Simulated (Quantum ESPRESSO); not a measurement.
**Energy mapping worked by hand: MnSb**

Can a spin model with two couplings foretell the energy of a further order of MnSb?

Method: PBE; plane waves with GBRV 1.5 PBE potentials, no spin-orbit coupling, in Quantum ESPRESSO 7.5.

### 1. Starting point

The structure is hexagonal, space group P6_3/mmc (No. 194). Conventional cell: a = 4.140 Å, b = 4.140 Å, c = 5.790 Å, α = 90.00°, β = 90.00°, γ = 120.00°. Nearest to Mn lie 6 Sb at 2.79 Å and 2 Mn at 2.90 Å. Nearest to Sb lie 6 Mn at 2.79 Å. Farther neighbours are not listed.

The cell comes from the Crystallography Open Database.

### 2. The parallel order

All energies count from this run.

Contents of pw.in:

```
&CONTROL
  calculation = 'scf'
  prefix = 'pwscf'
  outdir = './tmp'
  pseudo_dir = './pseudo'
  disk_io = 'nowf'
/
&SYSTEM
  ibrav = 0
  celldm(1) = 8
  nat = 4
  ntyp = 2
  ecutwfc = 40
  ecutrho = 280
  nbnd = 43
  occupations = 'smearing'
  smearing = 'fd'
  degauss = 0.00367493
  nspin = 2
  starting_magnetization(1) = 0.2333
  starting_magnetization(2) = 0
/
&ELECTRONS
  conv_thr = 8d-09
  electron_maxstep = 150
  mixing_beta = 0.3
/
ATOMIC_SPECIES
Mn     54.9380 mn_pbe_v1.5.uspp.F.UPF
Sb    121.7600 sb_pbe_v1.4.uspp.F.UPF
CELL_PARAMETERS alat
   0.9779332694938    0.0000000000000    0.0000000000000
  -0.4889666347469    0.8469150545953    0.0000000000000
   0.0000000000000    0.0000000000000    1.3676892826979
ATOMIC_POSITIONS crystal
Mn      0.0000000000    0.0000000000    0.0000000000
Mn      0.0000000000    0.0000000000    0.5000000000
Sb      0.3333333333    0.6666666667    0.2500000000
Sb      0.6666666667    0.3333333333    0.7500000000
K_POINTS automatic
8 8 8 0 0 0
```

Started as:

```console
> OMP_NUM_THREADS=1 mpirun -n 4 pw.x -nk 4 -in pw.in > pw.out
```

Log:

```text
Program PWSCF v.7.5 starts
     [... lines left out ...]
     number of atoms/cell      =            4
     [... lines left out ...]
     number of electrons       =        60.00
     number of Kohn-Sham states=           43
     kinetic-energy cutoff     =      40.0000  Ry
     charge density cutoff     =     280.0000  Ry
     scf convergence threshold =      8.0E-09
     [... lines left out ...]
     24 Sym. Ops., with inversion, found (12 have fractional translation)
     [... lines left out ...]
     number of k points=    50  Fermi-Dirac smearing, width (Ry)=  0.0037
     [... lines left out ...]
     iteration # 14     ecut=    40.00 Ry     beta= 0.30
     [... lines left out ...]
     Magnetic moment per site  (integrated on atomic sphere of radius R)
     atom   1 (R=0.272)  charge= 13.7118  magn=  3.4550
     atom   2 (R=0.272)  charge= 13.7118  magn=  3.4550
     atom   3 (R=0.272)  charge= 12.4756  magn= -0.1285
     atom   4 (R=0.272)  charge= 12.4756  magn= -0.1285
     [... lines left out ...]
     the Fermi energy is    12.1994 ev
!    total energy              =    -792.32303735 Ry
     estimated scf accuracy    <          7.1E-10 Ry
     smearing contrib. (-TS)   =      -0.00129746 Ry
     [... lines left out ...]
     total magnetization       =     6.73 Bohr mag/cell
     absolute magnetization    =     7.64 Bohr mag/cell
     convergence has been achieved in  14 iterations
   JOB DONE.
```

Run time: 45 s. Hardware: 4 MPI ranks of Intel Xeon 6975P-C (Granite Rapids), shared host; peak memory 0.62 GiB; 3 min of CPU time.

Spin moment in the atom's sphere by atom:

```
atom  spin moment in the atom's sphere (μB)
 Mn1                                   3.46
 Mn2                                   3.46
 Sb3                                  -0.13
 Sb4                                  -0.13
```

This step gave:

- smearing term TS: 0.01765 eV
- magnetization: 6.735 μB
- absolute magnetization: 7.638 μB
- final state: ferromagnetic

### 3. The orders used for the fit

The other orders were run with the same settings, on meshes that hold the same points. Free energies are divided by the number of Mn atoms; q is in fractions of the reciprocal vectors of the first run's cell.

```
              order  atoms   mesh  free energy (eV)   eV per Mn  largest moment (μB)
               F ++      4  8×8×8       -10780.1041  -5390.0521                 3.45
              AF +-      4  8×8×8       -10779.8762  -5389.9381                 3.40
AF q=(0,1/2,0) +-+-      8  8×4×8       -21559.8343  -5389.9586                 3.28
```

### 4. Counting neighbours

With E = −Σ J e_i·e_j over ordered pairs of unit vectors, turning a neighbour from parallel to opposed costs 2J a Mn atom. So an order lies 2 Σ n J over the parallel one, n being the opposed neighbours in each shell.

```
shell  distance (Å)  neighbours  opposed in AF +-  opposed in AF q=(0,1/2,0) +-+-  opposed in AF q=(0,0,1/2) +-+-  opposed in AF q=(0,1/2,1/2) +-+-  opposed in AF q=(0,1/2,0) +--+
   J1          2.90           2                 2                               0                               1                                 1                               2
   J2          4.14           6                 0                               4                               0                                 4                               4
   J3          5.05          12                12                               8                               6                                 6                               4
```

Only J1 and J2 are kept.

### 5. Solving

```
2 × 2 × J1 = +114.0 meV    (AF +-)
2 × 4 × J2 = +93.5 meV    (AF q=(0,1/2,0) +-+-)
J1 = +28.50 meV
J2 = +11.69 meV
```

### 6. The test

The couplings now give the orders that were left out:

```
2 × 1 × (+28.50) = +57.0 meV    (AF q=(0,0,1/2) +-+-)
2 × 1 × (+28.50) + 2 × 4 × (+11.69) = +150.5 meV    (AF q=(0,1/2,1/2) +-+-)
2 × 2 × (+28.50) + 2 × 4 × (+11.69) = +207.5 meV    (AF q=(0,1/2,0) +--+)
```

The runs themselves:

```
                order  atoms   mesh  free energy (eV)   eV per Mn  largest moment (μB)  over the parallel order (meV)  foretold (meV)
  AF q=(0,0,1/2) +-+-      8  8×8×4       -21560.0102  -5390.0026                 3.41                          +49.5           +57.0
AF q=(0,1/2,1/2) +-+-      8  8×4×8       -21559.7523  -5389.9381                 3.37                         +114.0          +150.5
  AF q=(0,1/2,0) +--+      8  8×4×8       -21559.8136  -5389.9534                 3.44                          +98.6          +207.5
```

### 7. Summary of results

```
J1 (Mn–Mn at 2.90 Å)                : 28.5 meV
J2 (Mn–Mn at 4.14 Å)                : 11.7 meV
largest miss on the orders left out : 109 meV
```

The model misses the 3 orders left out by 109 meV at most, 96 % of the largest energy difference, so it fails: these couplings alone don't describe the crystal. The largest moment changes by 5.1 % between the orders. Shells that were dropped are folded into the couplings or show in the miss.

[Logs and program files are shortened in this print: banners, set-up blocks, solver, clock and traceback lines can be left out without a mark of their own.]

[Logs are printed without paths, hosts, clocks, repeated set-up lines and the standing remarks that a program may print on its own settings, such as how far it seeks lower states.]

[Hosts, paths, dates, database ids (printed as entryN), source tags and the programs' standing remarks are cut or masked in the printed files.]

[Where a cell is said to come from a database of computed structures, the database is the Materials Project.]
